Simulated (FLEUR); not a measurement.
# Collinear magnetic orders of CeSb with FLEUR, part 3 of 3

Aim: find out whether CeSb carries moments, and which collinear order costs least.

FLEUR MaX-R8.1; PBE with U = 6.7 eV, J = 0.7 eV on Ce f; all-electron FLAPW, Dirac cores, scalar-relativistic bands.

So far, largest spin moment in the muffin-tin sphere (μB): step 2 (start 1: ferro +) 1.00; step 3 (run 2 (antiferro q=(0,1/2,1/2) +-)) 1.01; step 4 (run 3 (antiferro q=(0,0,1/2) +-)) 1.01.

The database entry behind the starting cell differs from later determinations by our own check (about 0.3 % short), so it need not match the best structure at ambient conditions.

**5. An attempt with other settings**

A slip in the input shows what the program catches and what it lets pass.

Contents of inp.xml:

```
<?xml version="1.0" encoding="UTF-8" standalone="no"?>
<fleurInput fleurInputVersion="0.39">
   <comment>
      CeSb
   </comment>
   <calculationSetup>
      <cutoffs Kmax="3.6" Gmax="10.8" GmaxXC="10.8" numbands="0"/>
      <scfLoop itmax="100" minDistance="0.0001" maxIterBroyd="15" imix="Anderson" alpha="0.05" precondParam="0.0" spinf="2.0" sdNocoIR="T"/>
      <coreElectrons ctail="T" frcor="F" kcrel="0" coretail_lmax="0"/>
      <xcFunctional name="pbe" relativisticCorrections="F"/>
      <magnetism jspins="2"/>
      <soc l_soc="F" theta="0.0" phi="0.0" spav="F"/>
      <expertModes spex="0" secvar="F"/>
      <geometryOptimization l_f="F" forcealpha="1.0" forcemix="BFGS" epsdisp="0.00001" epsforce="0.00001"/>
      <ldaU l_linMix="F" mixParam="0.05" spinf="1.0"/>
   </calculationSetup>
   <cell>
      <bzIntegration valenceElectrons="27.0" mode="hist" fermiSmearingEnergy="0.00293995">
         <kPointListSelection listName="default-1"/>
         <xi:include xmlns:xi="http://www.w3.org/2001/XInclude" href="kpts.xml"> </xi:include>
      </bzIntegration>
      <xi:include xmlns:xi="http://www.w3.org/2001/XInclude" href="sym.xml"> </xi:include>
      <bulkLattice scale="1.0">
         <bravaisMatrix>
            <row-1>    0.0000000000000000     6.0461787356576995     6.0461787356576995</row-1>
            <row-2>    6.0461787356576995     0.0000000000000000     6.0461787356576995</row-2>
            <row-3>    6.0461787356576995     6.0461787356576995     0.0000000000000000</row-3>
         </bravaisMatrix>
      </bulkLattice>
   </cell>
   <atomSpecies>
      <species name="Cerium (Ce1.000" element="Ce" atomicNumber="58">
         <mtSphere radius="3.40" gridPoints="925" logIncrement="0.014"/>
         <atomicCutoffs lmax="10" lnonsphr="8"/>
         <electronConfig flipSpins="F">
            <coreConfig>(1s1/2) (2s1/2) (2p1/2) (2p3/2) (3s1/2) (3p1/2) (3p3/2) (4s1/2) (3d3/2) (3d5/2) (4p1/2) (4p3/2) (4d3/2) (4d5/2)</coreConfig>
            <valenceConfig>(5s1/2) (5p1/2) (5p3/2) (6s1/2) (5d3/2) (5d5/2) (4f5/2) (4f7/2)</valenceConfig>
            <stateOccupation state="(5d3/2)" spinUp="0.2" spinDown="0.2"/>
            <stateOccupation state="(5d5/2)" spinUp="0.3" spinDown="0.3"/>
            <stateOccupation state="(4f5/2)" spinUp="0.4285714285714" spinDown="0.0"/>
            <stateOccupation state="(4f7/2)" spinUp="0.5714285714286" spinDown="0.0"/>
         </electronConfig>
         <energyParameters s="6" p="6" d="5" f="4"/>
         <ldaU l="3" U="6.7" J="0.7" l_amf="F"/>
         <lo type="SCLO" l="0" n="5" eDeriv="0"/>
         <lo type="SCLO" l="1" n="5" eDeriv="0"/>
      </species>
      <species name="Antimony (Sb)" element="Sb" atomicNumber="51">
         <mtSphere radius="3.40" gridPoints="925" logIncrement="0.014"/>
         <atomicCutoffs lmax="10" lnonsphr="8"/>
         <electronConfig flipSpins="F">
            <coreConfig>(1s1/2) (2s1/2) (2p1/2) (2p3/2) (3s1/2) (3p1/2) (3p3/2) (4s1/2) (3d3/2) (3d5/2) (4p1/2) (4p3/2)</coreConfig>
            <valenceConfig>(5s1/2) (4d3/2) (4d5/2) (5p1/2) (5p3/2)</valenceConfig>
            <stateOccupation state="(5p1/2)" spinUp="0.500000" spinDown="0.500000"/>
            <stateOccupation state="(5p3/2)" spinUp="1.000000" spinDown="1.000000"/>
         </electronConfig>
         <energyParameters s="5" p="5" d="5" f="4"/>
         <lo type="SCLO" l="2" n="4" eDeriv="0"/>
      </species>
   </atomSpecies>
   <atomGroups>
      <atomGroup species="Cerium (Ce1.000">
         <relPos label="                   1">.0000000000 .0000000000 .0000000000</relPos>
         <force calculate="T" relaxXYZ="TTT"/>
      </atomGroup>
      <atomGroup species="Antimony (Sb)">
         <relPos label="                   2">1.000/2.000 1.000/2.000 1.000/2.000</relPos>
         <force calculate="T" relaxXYZ="TTT"/>
      </atomGroup>
   </atomGroups>
   <output dos="F" band="F" slice="F">
      <bandDOS minEnergy="-.5*Htr" maxEnergy="0.5*Htr" sigma="0.015" storeEVData="T"/>
      <plotting iplot="0" polar="F">
         <plot TwoD="T" vec1="  1.0  0.0  0.0" vec2="  0.0  1.0  0.0" vec3="  0.0  0.0  1.0" zero="  0.0  0.0  0.0" file="plot"/>
      </plotting>
      <moessbauerParams electricFieldGradient="F" isomerShift="F" coreHyperfine="F" valenceHyperfine="F"/>
   </output>
</fleurInput>
```

Contents of crystal.txt:

```
CeSb
&input film=F cartesian=F /
0.00000000000  3.19950000000  3.19950000000
3.19950000000  0.00000000000  3.19950000000
3.19950000000  3.19950000000  0.00000000000
1.8897261246
1.0 1.0 1.0

2
58 0.00000000000  0.00000000000  0.00000000000 : 1.000
51 0.50000000000  0.50000000000  0.50000000000

&kpt div1=6 div2=6 div3=6 gamma=T /
```

On the command line:

```console
$ OMP_NUM_THREADS=1 inpgen -f crystal.txt > inpgen.log  # inp.xml is then edited as shown
$ OMP_NUM_THREADS=1 mpirun -n 4 fleur_MPI > fleur.log
```

Output:

```text
Welcome to FLEUR        (www.flapw.de)
      MaX-Release 8.1          (www.max-centre.eu)
**************FLEUR-Error*****************
Error message: Overlapping MT-radii of two neighbours detected.
Error occurred in subroutine: chkmt
Error from PE:0/4
*****************************************

Memory (rank 0): 0.033 GB (peak 0.028 GB)
```

It took 2.7 s on 4 MPI ranks of Intel Xeon 6975P-C (Granite Rapids), shared host; peak memory 0.12 GiB.

The program refused the input before any cycle.

The program's message: “Overlapping MT-radii of two neighbours detected.”

The fault in the input: spheres that overlap.

Muffin-tin spheres may not overlap; the radii must fit the shortest distances.

**6. Energies of the orders**

Free energies are divided by the number of seeded atoms, so that cells of unlike size compare. Wavevectors q in the names are fractions of the primitive cell's reciprocal vectors.

Orders:

```tsv
start	final state	typed order kept	energy over the lowest (meV a seeded atom)	largest sphere moment (μB)	net moment (μB a primitive cell)	mesh matched	CPU time (s)
ferro +	ferromagnetic	yes	0.7173	1.005	1.024	yes	37.82
antiferro q=(0,1/2,1/2) +-	antiferromagnetic	yes	0	1.013	0	yes	213.8
antiferro q=(0,0,1/2) +-	antiferromagnetic	yes	0.3072	1.014	0	yes	303.1
```

**7. Spin–orbit coupling, moments along [001]**

Spin–orbit coupling ties the spins to the lattice and lets orbital moments form.

A new self-consistent run of the start antiferro q=(0,1/2,1/2) +-, with the moments along z. Here n_mmp_mat seeds f states of whole m by Hund's three rules. The k list default-1 (kpts.xml, not shown) is a Γ-centred 6×3×6 mesh.

Contents of inp.xml:

```
<?xml version="1.0" encoding="UTF-8" standalone="no"?>
<fleurInput fleurInputVersion="0.39">
   <comment>
      CeSb
   </comment>
   <calculationSetup>
      <cutoffs Kmax="3.6" Gmax="10.8" GmaxXC="10.8" numbands="134"/>
      <scfLoop itmax="130" minDistance="0.0001" maxIterBroyd="15" imix="Anderson" alpha="0.05" precondParam="0.0" spinf="2.0" sdNocoIR="T"/>
      <coreElectrons ctail="T" frcor="F" kcrel="0" coretail_lmax="0"/>
      <xcFunctional name="pbe" relativisticCorrections="F"/>
      <magnetism jspins="2"/>
      <soc l_soc="T" theta="0.0" phi="0.0" spav="F"/>
      <expertModes spex="0" secvar="F"/>
      <geometryOptimization l_f="F" forcealpha="1.0" forcemix="BFGS" epsdisp="0.00001" epsforce="0.00001"/>
      <ldaU l_linMix="F" mixParam="0.05" spinf="1.0"/>
   </calculationSetup>
   <cell>
      <bzIntegration valenceElectrons="54.0" mode="hist" fermiSmearingEnergy="0.00293995">
         <kPointListSelection listName="default-1"/>
         <xi:include xmlns:xi="http://www.w3.org/2001/XInclude" href="kpts.xml"> </xi:include>
      </bzIntegration>
      <xi:include xmlns:xi="http://www.w3.org/2001/XInclude" href="sym.xml"> </xi:include>
      <bulkLattice scale="1.0">
         <bravaisMatrix>
            <row-1>    0.0000000000000000     6.0461787356576995     6.0461787356576995</row-1>
            <row-2>   12.0923574713153990     0.0000000000000000    12.0923574713153990</row-2>
            <row-3>   12.0923574713153990     6.0461787356576995     6.0461787356576995</row-3>
         </bravaisMatrix>
      </bulkLattice>
   </cell>
   <atomSpecies>
      <species name="Cerium (Ce1.000" element="Ce" atomicNumber="58">
         <mtSphere radius="2.8" gridPoints="925" logIncrement="0.014"/>
         <atomicCutoffs lmax="10" lnonsphr="8"/>
         <electronConfig flipSpins="F">
            <coreConfig>(1s1/2) (2s1/2) (2p1/2) (2p3/2) (3s1/2) (3p1/2) (3p3/2) (4s1/2) (3d3/2) (3d5/2) (4p1/2) (4p3/2) (4d3/2) (4d5/2)</coreConfig>
            <valenceConfig>(5s1/2) (5p1/2) (5p3/2) (6s1/2) (5d3/2) (5d5/2) (4f5/2) (4f7/2)</valenceConfig>
            <stateOccupation state="(5d3/2)" spinUp="0.2" spinDown="0.2"/>
            <stateOccupation state="(5d5/2)" spinUp="0.3" spinDown="0.3"/>
            <stateOccupation state="(4f5/2)" spinUp="0.4285714285714" spinDown="0.0"/>
            <stateOccupation state="(4f7/2)" spinUp="0.5714285714286" spinDown="0.0"/>
         </electronConfig>
         <energyParameters s="6" p="6" d="5" f="4"/>
         <ldaU l="3" U="6.7" J="0.7" l_amf="F"/>
         <lo type="SCLO" l="0" n="5" eDeriv="0"/>
         <lo type="SCLO" l="1" n="5" eDeriv="0"/>
      </species>
      <species name="Cerium (Ce-1.000" element="Ce" atomicNumber="58">
         <mtSphere radius="2.8" gridPoints="925" logIncrement="0.014"/>
         <atomicCutoffs lmax="10" lnonsphr="8"/>
         <electronConfig flipSpins="F">
            <coreConfig>(1s1/2) (2s1/2) (2p1/2) (2p3/2) (3s1/2) (3p1/2) (3p3/2) (4s1/2) (3d3/2) (3d5/2) (4p1/2) (4p3/2) (4d3/2) (4d5/2)</coreConfig>
            <valenceConfig>(5s1/2) (5p1/2) (5p3/2) (6s1/2) (5d3/2) (5d5/2) (4f5/2) (4f7/2)</valenceConfig>
            <stateOccupation state="(5d3/2)" spinUp="0.2" spinDown="0.2"/>
            <stateOccupation state="(5d5/2)" spinUp="0.3" spinDown="0.3"/>
            <stateOccupation state="(4f5/2)" spinUp="0.0" spinDown="0.4285714285714"/>
            <stateOccupation state="(4f7/2)" spinUp="0.0" spinDown="0.5714285714286"/>
         </electronConfig>
         <energyParameters s="6" p="6" d="5" f="4"/>
         <ldaU l="3" U="6.7" J="0.7" l_amf="F"/>
         <lo type="SCLO" l="0" n="5" eDeriv="0"/>
         <lo type="SCLO" l="1" n="5" eDeriv="0"/>
      </species>
      <species name="Antimony (Sb)" element="Sb" atomicNumber="51">
         <mtSphere radius="2.8" gridPoints="925" logIncrement="0.014"/>
         <atomicCutoffs lmax="10" lnonsphr="8"/>
         <electronConfig flipSpins="F">
            <coreConfig>(1s1/2) (2s1/2) (2p1/2) (2p3/2) (3s1/2) (3p1/2) (3p3/2) (4s1/2) (3d3/2) (3d5/2) (4p1/2) (4p3/2)</coreConfig>
            <valenceConfig>(5s1/2) (4d3/2) (4d5/2) (5p1/2) (5p3/2)</valenceConfig>
            <stateOccupation state="(5p1/2)" spinUp="0.500000" spinDown="0.500000"/>
            <stateOccupation state="(5p3/2)" spinUp="1.000000" spinDown="1.000000"/>
         </electronConfig>
         <energyParameters s="5" p="5" d="5" f="4"/>
         <lo type="SCLO" l="2" n="4" eDeriv="0"/>
      </species>
   </atomSpecies>
   <atomGroups>
      <atomGroup species="Cerium (Ce1.000">
         <relPos label="                   1">.0000000000 .0000000000 .0000000000</relPos>
         <force calculate="T" relaxXYZ="TTT"/>
      </atomGroup>
      <atomGroup species="Cerium (Ce-1.000">
         <relPos label="                   2">.0000000000 1.000/2.000 .0000000000</relPos>
         <force calculate="T" relaxXYZ="TTT"/>
      </atomGroup>
      <atomGroup species="Antimony (Sb)">
         <relPos label="                   3">1.000/2.000 .0000000000 1.000/2.000</relPos>
         <force calculate="T" relaxXYZ="TTT"/>
      </atomGroup>
      <atomGroup species="Antimony (Sb)">
         <relPos label="                   4">1.000/2.000 1.000/2.000 1.000/2.000</relPos>
         <force calculate="T" relaxXYZ="TTT"/>
      </atomGroup>
   </atomGroups>
   <output dos="F" band="F" slice="F">
      <bandDOS minEnergy="-.5*Htr" maxEnergy="0.5*Htr" sigma="0.015" storeEVData="T"/>
      <plotting iplot="0" polar="F">
         <plot TwoD="T" vec1="  1.0  0.0  0.0" vec2="  0.0  1.0  0.0" vec3="  0.0  0.0  1.0" zero="  0.0  0.0  0.0" file="plot"/>
      </plotting>
      <moessbauerParams electricFieldGradient="F" isomerShift="F" coreHyperfine="F" valenceHyperfine="F"/>
   </output>
</fleurInput>
```

Contents of crystal.txt:

```
CeSb
&input film=F cartesian=F /
0.00000000000  3.19950000000  3.19950000000
6.39900000000  0.00000000000  6.39900000000
6.39900000000  3.19950000000  3.19950000000
1.8897261246
1.0 1.0 1.0

4
58 0.00000000000  0.00000000000  0.00000000000 : 1.000
58 0.00000000000  0.50000000000  0.00000000000 : -1.000
51 0.50000000000  0.00000000000  0.50000000000
51 0.50000000000  0.50000000000  0.50000000000

&soc 0.0000000 0.0000000 /
&kpt div1=6 div2=3 div3=6 gamma=T /
```

Output:

```text
[banner, memory and clock lines left out]
Welcome to FLEUR        (www.flapw.de)
      MaX-Release 8.1          (www.max-centre.eu)

 ========== k-point set info ==========
 Selected k-point list: default-1
 k-point list type: mesh
 6 x 3 x 6
 Number of k points: 56

 [... set-up left out ...]
 Iteration:     1   Distance:      11.92375050 me/bohr^3
 Iteration:     2   Distance:      11.30457735 me/bohr^3
 Iteration:     3   Distance:       2.45629241 me/bohr^3
 Iteration:     4   Distance:       1.69245313 me/bohr^3
 Iteration:     5   Distance:       0.82643082 me/bohr^3
 Iteration:     6   Distance:       0.28707662 me/bohr^3
 Iteration:     7   Distance:       0.14265916 me/bohr^3
 Iteration:     8   Distance:       0.03024791 me/bohr^3
 Iteration:     9   Distance:       0.03054839 me/bohr^3
 Iteration:    10   Distance:       0.01930305 me/bohr^3
 Iteration:    11   Distance:       0.02799845 me/bohr^3
 Iteration:    12   Distance:       0.02795035 me/bohr^3
 Iteration:    13   Distance:       0.00948549 me/bohr^3
 Iteration:    14   Distance:       0.00223165 me/bohr^3
[... lines left out ...]
 Iteration:    21   Distance:       0.00063407 me/bohr^3
 Iteration:    22   Distance:       0.00039583 me/bohr^3
 Iteration:    23   Distance:       0.00015554 me/bohr^3
 Iteration:    24   Distance:       0.00015462 me/bohr^3
 Iteration:    25   Distance:       0.00016329 me/bohr^3
 Iteration:    26   Distance:       0.00018479 me/bohr^3
 Iteration:    27   Distance:       0.00005858 me/bohr^3

 ********************************************************************
 Run finished successfully
 Stop message:
   all done
 ********************************************************************

--- out.xml (last complete iteration) ---
<iteration numberForCurrentRun="   27" overallNumber="   27">
         [... left out ...]
         <bandgap value="0.0014066639" units="eV"/>
         <sumValenceSingleParticleEnergies value="-19.5722401819" units="Htr"/>
         <FermiEnergy value="0.2922246763" units="Htr"/>
         [... left out ...]
         <magneticMomentsInMTSpheres units="muBohr">
            <globalMagMoment atomType="1" vec="0.00000   0.00000   0.99599"/>
            <globalMagMoment atomType="2" vec="0.00000   0.00000  -0.99599"/>
            <globalMagMoment atomType="3" vec="0.00000   0.00000   0.00508"/>
            <globalMagMoment atomType="4" vec="0.00000   0.00000  -0.00508"/>
         </magneticMomentsInMTSpheres>
         <orbitalMomentsInMTSpheres units="muBohr">
            <globalMagMoment atomType="1" vec="0.00000   0.00000  -2.89291"/>
            <globalMagMoment atomType="2" vec="0.00000   0.00000   2.89291"/>
            <globalMagMoment atomType="3" vec="0.00000   0.00000  -0.00023"/>
            <globalMagMoment atomType="4" vec="0.00000   0.00000   0.00023"/>
         </orbitalMomentsInMTSpheres>
         [... left out ...]
         <totalEnergy value="   -30698.1388579397" units="Htr">
            <sumOfEigenvalues value="   -18788.4720046262">
               <coreElectrons value="-18768.8997644443"/>
               <valenceElectrons value="-19.5722401819"/>
            </sumOfEigenvalues>
         [... left out ...]
            <freeEnergy value="-30698.1394001492"/>
            <extrapolationTo0K value="-30698.1391290444"/>
         </totalEnergy>
         [... left out ...]
         <ldaUDensityMatrixConvergence>
            <distance spin="1" distance="0.000004"/>
            <distance spin="2" distance="0.000004"/>
         </ldaUDensityMatrixConvergence>
         <densityConvergence units="me/bohr^3">
            <chargeDensity spin="1" distance="0.0000395632"/>
            <chargeDensity spin="2" distance="0.0000396248"/>
            <overallChargeDensity distance="0.0000585842"/>
            <spinDensity distance="0.0000532788"/>
         </densityConvergence>
      </iteration>
```

Run time: 6.9 min. Hardware: 4 MPI ranks; peak memory 1.1 GiB.

Spin moment in the muffin-tin sphere by atom:

```tsv
atom	spin moment in the muffin-tin sphere (μB)
Ce1	0.996
Ce2	-0.996
Sb3	0.005
Sb4	-0.005
```

Numbers from this step:

| Item | Value |
| --- | --- |
| free energy | -835338.9283 eV |
| program's band gap on this mesh (in a metal only a level spacing) | 0.001407 eV |
| magnetization | 0 μB |
| final state | antiferromagnetic |
| orbital moment along the spin | -2.893 μB |

Orbital moment in the sphere, along the spin axis by atom:

```tsv
atom	orbital moment in the sphere, along the spin axis (μB)
Ce1	-2.89
Ce2	2.89
Sb3	0.00
Sb4	0.00
```

**8. Summary of results**

```yaml
lowest_state_found: antiferromagnetic (typed antiferro q=(0,1/2,1/2) +-)
largest_site_spin_moment: 1.01 μB
next_finished_state: antiferromagnetic, 0.307 meV a seeded atom higher
orbital_moment_on_the_atom_of_largest_spin_along_its_spin_spin_orbit_run: -2.89 μB
spin_plus_orbital_moment: Ce 1.90 μB
```

What this shows: The lowest state found is antiferromagnetic, reached from the start antiferro q=(0,1/2,1/2) +-, with moments up to 1.01 μB. The two lowest states lie so close that the mesh, the functional or spin–orbit coupling could swap them. The orbital moment is antiparallel to the spin, as Hund's third rule has it for a shell under half filled. The f shell was seeded by Hund's rules, so the run need not end in the lowest state; crystal-field states that mix several m can carry less. Only 3 starts were tried; other patterns of signs, canted and longer-period orders were not. Open f shells have many stationary orbital fillings, so the state need not be the lowest, and spin-only moments miss the orbital part.

[Logs and program files are shortened in this print: banners, set-up blocks, solver, clock and traceback lines can be left out without a mark of their own.]

[Logs are printed without paths, hosts, clocks, repeated set-up lines and the standing remarks that a program may print on its own settings, such as how far it seeks lower states.]

[Hosts, paths, dates, database ids (printed as entryN), source tags and the programs' standing remarks are cut or masked in the printed files.]

[Where a cell is said to come from a database of computed structures, the database is the Materials Project.]
